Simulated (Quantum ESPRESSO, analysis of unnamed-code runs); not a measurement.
Entries from a set of simulations; values are calculated unless marked as measured.

## V_N in AlN (P6_3mc): configuration coordinates (+1/0) (Quantum ESPRESSO)

The cell holds 71 atoms: 36 Al and 35 N. Cell: a = 9.385 Å, b = 9.385 Å, c = 10.031 Å, α = 90.0°, β = 90.0°, γ = 120.0°. It derives from AlN. Nearest the centre at fractional (0.556, 0.444, 0.440): Al57 at 1.86 Å, Al26 at 1.86 Å, Al34 at 1.88 Å, Al33 at 2.01 Å, Al36 at 3.06 Å, N42 at 3.10 Å, N58 at 3.10 Å, N11 at 3.10 Å.

| Item | Value |
| --- | --- |
| method | Quantum ESPRESSO plane-wave DFT, PBE, PseudoDojo 0.4.1 SR PBE standard potentials; relaxation of all atoms of a defect supercell at fixed charge in a uniform background (and 2 further levels or steps) |
| program | Quantum ESPRESSO 7.5 and analysis of the unnamed code runs 0.2.0 |
| settings of one run | cutoff 1142.88 eV, 150 bands, potential files N: N.upf, Al: Al.upf, valence N: 5.0, Al: 3.0 e, potential kinds N: nc, Al: nc |
| cost | 10 runs, 41 min in all on 4 MPI ranks of Arm Neoverse V1, shared host (the runs of this entry) |
| notes | These are differences at fixed charge from uncorrected cell energies; ions beyond the cell can’t answer, so in an ionic host they are too small. No level is placed here, since that needs the host’s edges and a correction. Limits: one start from small random displacements, which can miss a deeper distorted minimum; one cell of 71 atoms at the zone centre, images 9.4 Å apart; that one point can miss the host’s band edges, so a level near an edge may be bound by the sampling alone; PBE makes the gap too small and tends to spread out bound carriers. |
| ΔQ | 1.22 amu½ Å |
| relaxation energy of charge plus 1 | 0.47 eV |
| relaxation energy of charge 0 | 0.43 eV |
| Huang–Rhys factor of charge 0 | 8.8 |

The change of charge moves the atoms by ΔQ = 1.22 amu½ Å, and the cell's lattice takes up 0.47 eV (charge +1) and 0.43 eV (charge 0). From the minimum of charge 0 to that of charge +1 the largest moves are 0.07 to 0.10 Å, by 3 Al and 2 N atoms, 1.9 to 3.2 Å from the defect's centre.

[Hosts, paths, dates, database ids (printed as entryN), source tags and the programs' standing remarks are cut or masked in the printed files.]
